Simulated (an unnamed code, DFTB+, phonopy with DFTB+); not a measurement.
**CsH (Fm-3m): a ladder of cost for phonons**

What does a cheap method lose on the vibrations of CsH (Fm-3m)?

Calculated with the unnamed code; DFT PBEsol, scalar-relativistic, plane waves, PAW (first level).

The database entry behind the starting cell differs from later determinations by our own check (0.1 to 0.3 % short, probably kX units), so it need not match the best structure at ambient conditions.

### Step 1. The starting structure

Symmetry: Fm-3m, No. 225, cubic system. The conventional cell has a = 6.376 Å, b = 6.376 Å, c = 6.376 Å, α = 90.00°, β = 90.00°, γ = 90.00°. Cs has 6 H at 3.19 Å nearest. Nearest to H lie 6 Cs at 3.19 Å. Farther neighbours are not listed.

As a file:

```cif
data_structure
_symmetry_space_group_name_H-M 'Fm-3m'
_symmetry_Int_Tables_number 225
_cell_length_a 6.3760
_cell_length_b 6.3760
_cell_length_c 6.3760
_cell_angle_alpha 90.000
_cell_angle_beta 90.000
_cell_angle_gamma 90.000
_cell_volume 259.21
loop_
_atom_site_label
_atom_site_type_symbol
_atom_site_symmetry_multiplicity
_atom_site_Wyckoff_symbol
_atom_site_fract_x
_atom_site_fract_y
_atom_site_fract_z
_atom_site_occupancy
Cs1 Cs 4 a 0.00000 0.00000 0.00000 1
H1 H 4 b 0.00000 0.50000 0.00000 1
```

### Step 2. A first look

A cheap run with smearing and empty bands tells whether the crystal has a gap, which sets the smearing width and the k meshes later on.

File input.yaml:

```yaml
crystal:
  lattice:
    - [-3.188, 0.0, 3.188]
    - [0.0, 3.188, 3.188]
    - [-3.188, 3.188, 0.0]
  atoms:
    - { symbol: Cs, position: [0.0, 0.0, 0.0] }
    - { symbol: H, position: [0.5, 0.5, 0.5] }
kpoints:
  mp_grid: { grid: [6, 6, 6] }
hamiltonian:
  xc: pbesol
scf:
  occupations: { method: gaussian, width: 0.1 }
output:
  forces: true
  stress: true
  eigenvalues: true
```

The run is started by

```bash
dft run input.yaml --threads 2 --pin off --max-ram 5120MiB --backend cpu --events-out ev --progress --plain --runs-dir out
```

Numbers of over 12 decimals in the logs are rounded to 6 here.

What it wrote:

```text
Engine: dft, x86_64-unknown-linux-gnu
Pseudopotentials: kind: paw
Pseudopotential: Cs, paw, valence charge 9, recommended cutoff 420 eV (normal), Cs.paw
Pseudopotential: H, paw, valence charge 1, recommended cutoff 420 eV (normal), H.paw
Functional definition: PBEsol
  exchange = pbesol_x
  correlation = pbesol_c
Crystal: 2 atoms, lattice volume = 64.801 Å³
Basis set: ecut = 420 eV, 1243 PW (Γ), exchange–correlation on 64×64×64 points (8 copies of the dense FFT grid, shifted against one another)
Bands: 9, of which v1, the nominal top of the filled ones, is band 5 counted from 1 (4 counted from 0)
Symmetry: 48 space group operations
Space group: Fm-3m (ITA 225), of the structure as read, at distance tolerance 4.0e-5 Å
k-points: 16 of 216
Non-local potential: Cs, projectors of the file, l = 0: 3, l = 1: 2, l = 2: 2, l = 3: 2
Non-local potential: H, projectors of the file, l = 0: 2, l = 1: 1
[...]
E_core_change = 0.144160  (= ΣΔE_core)
  E_smearing   = -0.000000  (= −TS)
  E_closure    = -0.000000  (closes the sum)
  Σ components = -5601.793487   (vs F -5601.793487, Δ=0.00e0)
--- Forces (eV/Å), atoms counted from 1 ---
  atom   1  Cs     0.00000000     0.00000000     0.00000000
  atom   2  H     -0.00000000    -0.00000000     0.00000000
  max |Σ_I F_I| component: 3.33e-31 eV/Å
--- Stress (GPa, compression-positive) ---
       -0.522661      -0.000000      -0.000000
       -0.000000      -0.522661       0.000000
        0.000000       0.000000      -0.522661
  P = ⅓ Tr σ = -0.5227 GPa (-5.227 kbar)
--- Band table (eV; the first three rows and the last of 16) ---
  k-point 0: bands = ["-18.2119", "-4.6491", "-4.6491", "-4.6491", "1.4557", "8.3717", "8.3717", "8.3717", "9.0464"]
  k-point 1: bands = ["-18.1926", "-4.8882", "-4.6731", "-4.6731", "1.8692", "7.4919", "8.5090", "8.5090", "8.8395"]
  k-point 2: bands = ["-18.1535", "-5.3086", "-4.7202", "-4.7202", "2.7191", "6.0755", "8.1550", "8.1550", "9.3934"]
  k-point 15: bands = ["-18.1086", "-5.2668", "-5.0434", "-4.9577", "2.3762", "6.7782", "7.9357", "8.7304", "11.4836"]
[key lines of the parts left out:]
SCF converged after 6 iterations
Free energy (F): -5601.793487 eV
Fermi energy:    4.305878 eV
```

The job ended after 0.26 s (2 threads of AMD EPYC 9R45, shared host; peak memory 0.35 GiB).

Numbers from this step:

```
pressure          : -0.5227 GPa
gap on the k-mesh : 2.146 eV
volume per atom   : 32.40 Å³
```

A gap of 2.1 eV opens on this mesh, so the crystal is taken as an insulator; the start stands at -0.52 GPa.

### Step 3. Relaxation

Harmonic phonons need atoms free of forces, and the cell at zero pressure is wanted, so the reference level first brings cell and atoms to rest.

input.yaml, the sections that differ from step 2:

```yaml
scf:
  occupations: { method: gaussian, width: 0.02 }
relax:
  adjacent_minimum: "off"
  f_tol: 0.005
  max_steps: 80
  cell: { stress_tol: 0.05 }
# crystal, kpoints, hamiltonian, output: as in step 2
```

What it wrote:

```text
[...]
Crystal: 2 atoms, lattice volume = 64.801 Å³
Basis set: ecut = 420 eV, 1243 PW (Γ), exchange–correlation on 64×64×64 points (8 copies of the dense FFT grid, shifted against one another)
Bands: 9, of which v1, the nominal top of the filled ones, is band 5 counted from 1 (4 counted from 0)
Symmetry: 48 space group operations
[...]
k-points: 16 of 216
[...]
SCF iter   1: F=—  HF=-5601.797593 eV  |F-HF|=—  |Δ(HF+E_count)|=         —  Δρ=4.34e-3  dr2=1.27e-2  ethr=1.77e-3  ⟨swp⟩=6.6  Hψ=1218  notcnv=0
[...]
SCF iter   6: F=-5601.793487 eV  HF=-5601.793487 eV  |F-HF|=3.58e-10  |Δ(HF+E_count)|=   7.94e-9  Δρ=7.04e-7  dr2=2.80e-10  ethr=2.06e-10  ⟨swp⟩=2.6  Hψ=510  notcnv=0
SCF 1 converged in 6 iterations: F = -5601.793487 eV  dr2 = 2.80e-10
[...]
relax step   1: F+E_penalty+E_count = -5601.79348713 eV  Δ(F+E_penalty+E_count) = +0.000e0 eV  max|allowed force component| = 5.701e-31 eV/Å  Δτ_max = 0.0000 Å  P = -0.523 GPa  Ω = 64.801 Å³  (6 SCF iters, dr2 threshold 1.00e-7 eV, accepted)
[...]
relax step   2: F+E_penalty+E_count = -5601.79800671 eV  Δ(F+E_penalty+E_count) = -4.520e-3 eV  max|allowed force component| = 1.726e-31 eV/Å  Δτ_max = 0.0000 Å  P = -0.300 GPa  Ω = 63.145 Å³  energy of the carried Pulay correction = +2.449e-4 eV  (4 SCF iters, dr2 threshold 2.00e-7 eV, accepted)
[...]
relax step   4: F+E_penalty+E_count = -5601.79971031 eV  Δ(F+E_penalty+E_count) = +4.686e-4 eV  max|allowed force component| = 3.509e-30 eV/Å  Δτ_max = 0.0000 Å  P = +0.019 GPa  Ω = 61.050 Å³  stress off target by 1.90e-2 GPa  SCF on the basis re-selected at this cell (its energy is not comparable with the rows above)  (5 SCF iters)
basis re-selected at this cell: Δ(F+E_penalty+E_count) = +4.686e-4 eV, ΔP = -0.006 GPa vs the last step (what re-selecting the basis moved, of the pressure what is left beyond the Pulay correction that the steps carried, after the strain that the cell walked since its last selection, with what the two solves' SCF thresholds leave and, on support functions, any second-order correction that the steps lacked; it is no measure of the basis error at this ecutwfc). The dense FFT grid was sized anew with the basis: this SCF ran on 30×30×30 points, the steps before it on 32×32×32, so part of this shift can come from that change (see relax.cell in the input reference). [rest of the remark cut]
SCF converged after 5 iterations
Free energy (F): -5601.799710 eV
[...]
Internal energy: -5601.799710 eV  (E = F + TS)
E sigma→0 (E₀):  -5601.799710 eV
Fermi energy:    4.750403 eV
[...]
--- Stress (GPa, compression-positive) ---
        0.018969       0.000000       0.000000
        0.000000       0.018969      -0.000000
        0.000000      -0.000000       0.018969
  P = ⅓ Tr σ = 0.0190 GPa (0.190 kbar)
--- Band table (eV; the first three rows and the last of 16) ---
[...]
--- Relaxed structure (3 steps of the walk, 3 accepted, 1 SCFs on fresh bases) ---
  F+E_penalty+E_count = -5601.79971031 eV   max|allowed force component| = 3.509e-30 eV/Å   (the final SCF, on the basis selected at the relaxed cell)
  cell:  # Å, volume = 61.0498 Å³
    - [-3.125250, 0, 3.125250]
    - [0, 3.125250, 3.125250]
    - [-3.125250, 3.125250, 0]
  atoms:
    - { symbol: Cs, position: [0, 0, 0] }
    - { symbol: H, position: [0.500000, 0.500000, 0.500000] }
```

Wall time 0.84 s (2 threads); peak memory 0.38 GiB; 1.4 s of CPU time.

The steps of the relaxation:

```csv
step,energy less that of the first step (eV),largest force component (eV/Å),pressure (GPa),volume (Å³)
1,0.0000,0.0000,-0.52,64.80
2,-0.0045,0.0000,-0.30,63.15
3,-0.0067,0.0000,0.02,61.05
4*,-0.0062,0.0000,0.02,61.05
```

Relaxation steps marked * repeat the geometry before them on a plane-wave basis chosen anew for their cell, so energy and pressure can jump there.

Forces are held to the 48 operations that the run works with; a distortion that breaks them can't arise in this run.

| conventional cell, symmetrised | before | after | change |
| --- | --- | --- | --- |
| a (Å) | 6.376 | 6.250 | -2.0 % |
| b (Å) | 6.376 | 6.250 | -2.0 % |
| c (Å) | 6.376 | 6.250 | -2.0 % |
| volume (Å³/atom) | 32.40 | 30.52 | -5.8 % |

Final coordinates:

```xyz
2
Lattice="-3.1252 0.0000 3.1252 0.0000 3.1252 3.1252 -3.1252 3.1252 0.0000" Properties=species:S:1:pos:R:3 pbc="T T T"
Cs    0.0000    0.0000    0.0000
H    -3.1252    3.1252    3.1252
```

Numbers from this step:

```yaml
pressure: 0.01897 GPa
gap_on_the_k_mesh: 2.063 eV
volume_per_atom: 30.52 Å³
```

### Step 4. Tight relaxation

Linear response wants forces and stress near zero, so the relaxation is tightened. Mesh or smearing change with it, which can move the cell a little.

File input.yaml:

```yaml
crystal:
  lattice:
    - [-3.1252498803, 0.0, 3.1252498803]
    - [0.0, 3.1252498803, 3.1252498803]
    - [-3.1252498803, 3.1252498803, 0.0]
  atoms:
    - { symbol: Cs, position: [0.0, 0.0, 0.0] }
    - { symbol: H, position: [0.5, 0.5, 0.5] }
kpoints:
  mp_grid: { grid: [8, 8, 8] }
hamiltonian:
  xc: pbesol
scf:
  occupations: { method: fixed }
output:
  forces: true
  stress: true
  eigenvalues: true
relax:
  adjacent_minimum: "off"
  f_tol: 0.001
  max_steps: 60
  cell: { stress_tol: 0.01 }
```

What it wrote:

```text
[...]
Crystal: 2 atoms, lattice volume = 61.050 Å³
Basis set: ecut = 420 eV, 1243 PW (Γ), exchange–correlation on 60×60×60 points (8 copies of the dense FFT grid, shifted against one another)
Bands: 9, of which v1, the nominal top of the filled ones, is band 5 counted from 1 (4 counted from 0)
Symmetry: 48 space group operations
[...]
k-points: 29 of 512
[...]
SCF iter   1: F=—  HF=-5601.803596 eV  |F-HF|=—  |Δ(HF+E_count)|=         —  Δρ=4.46e-3  dr2=1.22e-2  ethr=1.77e-3  ⟨swp⟩=4.2  Hψ=1664  notcnv=0  defer=50
[...]
SCF iter   6: F=-5601.799756 eV  HF=-5601.799756 eV  |F-HF|=5.89e-10  |Δ(HF+E_count)|=   1.81e-8  Δρ=9.04e-7  dr2=5.32e-10  ethr=4.28e-10  ⟨swp⟩=6.0  Hψ=1748  notcnv=0
SCF 1 converged in 6 iterations: F = -5601.799756 eV  dr2 = 5.32e-10
[...]
relax step   1: F+E_penalty+E_count = -5601.79975573 eV  Δ(F+E_penalty+E_count) = +0.000e0 eV  max|allowed force component| = 7.745e-31 eV/Å  Δτ_max = 0.0000 Å  P = +0.018 GPa  Ω = 61.050 Å³  (6 SCF iters, dr2 threshold 1.00e-7 eV, accepted)
[...]
relax step   2: F+E_penalty+E_count = -5601.79975183 eV  Δ(F+E_penalty+E_count) = +3.901e-6 eV  max|allowed force component| = 3.349e-31 eV/Å  Δτ_max = 0.0000 Å  P = +0.009 GPa  Ω = 61.103 Å³  energy of the carried Pulay correction = -8.478e-6 eV  (4 SCF iters, dr2 threshold 8.25e-10 eV, accepted)
[...]
relax step   3: F+E_penalty+E_count = -5601.79976268 eV  Δ(F+E_penalty+E_count) = -1.085e-5 eV  max|allowed force component| = 1.952e-31 eV/Å  Δτ_max = 0.0000 Å  P = +0.009 GPa  Ω = 61.103 Å³  stress off target by 9.27e-3 GPa  SCF on the basis re-selected at this cell (its energy is not comparable with the rows above)  (6 SCF iters)
basis re-selected at this cell: Δ(F+E_penalty+E_count) = -1.085e-5 eV, ΔP = +0.000 GPa vs the last step (what re-selecting the basis moved, of the pressure what is left beyond the Pulay correction that the steps carried, after the strain that the cell walked since its last selection, with what the two solves' SCF thresholds leave and, on support functions, any second-order correction that the steps lacked; it is no m [...]
SCF converged after 6 iterations
Free energy (F): -5601.799763 eV
[...]
Internal energy: -5601.799763 eV  (E = F + TS)
E sigma→0 (E₀):  -5601.799763 eV
Fermi energy:    3.711364 eV
[...]
--- Stress (GPa, compression-positive) ---
        0.009271       0.000000      -0.000000
        0.000000       0.009271      -0.000000
       -0.000000      -0.000000       0.009271
  P = ⅓ Tr σ = 0.0093 GPa (0.093 kbar)
--- Band table (eV; the first three rows and the last of 29) ---
[...]
--- Relaxed structure (2 steps of the walk, 2 accepted, 1 SCFs on fresh bases) ---
[...]
cell:  # Å, volume = 61.1034 Å³
    - [-3.126165, 0, 3.126165]
    - [0, 3.126165, 3.126165]
    - [-3.126165, 3.126165, 0]
  atoms:
    - { symbol: Cs, position: [0, 0, 0] }
    - { symbol: H, position: [0.5, 0.5, 0.5] }
```

Elapsed: 0.86 s, on 2 threads; peak memory 0.38 GiB.

Little changed from the start: no atom moved by 0.005 Å and no cell edge by 0.1 %.

Worked out from the results:

```yaml
pressure: 0.009271 GPa
gap_on_the_k_mesh: 2.064 eV
volume_per_atom: 30.55 Å³
```

The pressure is down to 0.009 GPa, small enough for phonons.

[end of part 1 of 3]

[Host names and launcher messages were left out of these logs when they were recorded.]

[Logs are printed without paths, hosts, clocks, repeated set-up lines and the standing remarks that a program may print on its own settings, such as how far it seeks lower states.]

[Hosts, paths, dates, database ids (printed as entryN), source tags and the programs' standing remarks are cut or masked in the printed files.]
